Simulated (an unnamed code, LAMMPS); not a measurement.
## Liquid mixture of diethyl ether and H2O at 380 K (219 atoms): a reference run and its variants

Density of this cell: 0.759 g/cm³. The cell holds 219 atoms: 36 C, 37 O and 146 H. Its edges and angles: a = 13.685 Å, b = 13.685 Å, c = 13.685 Å, α = 90.0°, β = 90.0°, γ = 90.0°. 9 diethyl ether, 28 H2O placed at random, at 0.759 g/cm³; overlaps pushed apart, then 10 ps at 450 K with MMFF94 bonds, angles, torsions, charges and radii (Halgren, J. Comput. Chem. 17, 490 (1996)) in harmonic and 12-6 forms; SPC/E water (Berendsen, Grigera and Straatsma, J. Phys. Chem. 91, 6269 (1987)). Snapshot after 20 ps at 380 K and fixed volume.

Geometry: as built.

Reference run: Kohn-Sham DFT, PBE+D4, PAW (set soft_2), plane waves (unnamed code), cutoff 420 eV, Γ point, gaussian smearing of 0.025 eV.

```
r.m.s. force component                           : 0.7701 eV/Å
pressure                                         : 0.1018 GPa
gap (highest filled to lowest empty level) : 3.679 eV
SCF cycles                                       : 10
time                                             : 50 s on 4 threads of Arm Neoverse V2, shared host
```

**Question.** The same geometry is run again with each of these changes. How far do the results move, and how long does each run take?
- cutoff 200 eV
- cutoff 250 eV
- accuracy high
- functional BLYP+D4
- scf.mixing.algorithm = "broyden" and scf.mixing.beta = 0.9

Each row is set against the plane-wave reference (Kohn-Sham DFT, PBE+D4, PAW (set soft_2), plane waves; r.m.s. force component 0.770 eV/Å). Energies are set beside the reference only for runs with its functional, potentials and electron count. The program adds a Pulay correction for the finite basis to its stress, so pressure follows the cutoff otherwise than in a code without one. Times are for 4 threads of Arm Neoverse V2, shared host. The reference's time includes ELF and grids, which some other runs skip.

```tsv
run	Δ force, r.m.s. (meV/Å)	share of r.m.s. force (%)	Δ energy (meV/atom)	Δ pressure (GPa)	Δ gap (eV)	cycles	time	host memory (GiB)
reference	-	-	-	-	-	10	50 s	3.4
cutoff 200 eV	560	72.8	1473	0.742	-0.234	10	23 s	1.4
cutoff 250 eV	227	29.5	458	0.746	-0.0864	10	27 s	1.8
accuracy high	0.009	0.0012	0	0	0	12	55 s	3.6
functional BLYP+D4	95.6	12.4	-	0.084	0.063	23	2.4 min	3.5
scf.mixing.algorithm = "broyden" and scf.mixing.beta = 0.9	0.006	8.0e-4	0	0	0	10	48 s	3.4
```

The change to functional BLYP+D4 moves the forces by 96 meV/Å r.m.s. (12 %). Among numerical settings the force difference runs from 0.006 meV/Å (scf.mixing.algorithm = "broyden" and scf.mixing.beta = 0.9) to 560 meV/Å (cutoff 200 eV). 

[Logs are printed without paths, hosts, clocks, repeated set-up lines and the standing remarks that a program may print on its own settings, such as how far it seeks lower states.]

[Hosts, paths, dates, database ids (printed as entryN), source tags and the programs' standing remarks are cut or masked in the printed files.]

[The MMFF94 radii named for the starting cell were scaled by 0.96; in molecules described by MMFF94, hydrogen bound to N, O or S took a small fixed 12-6 site in their place.]
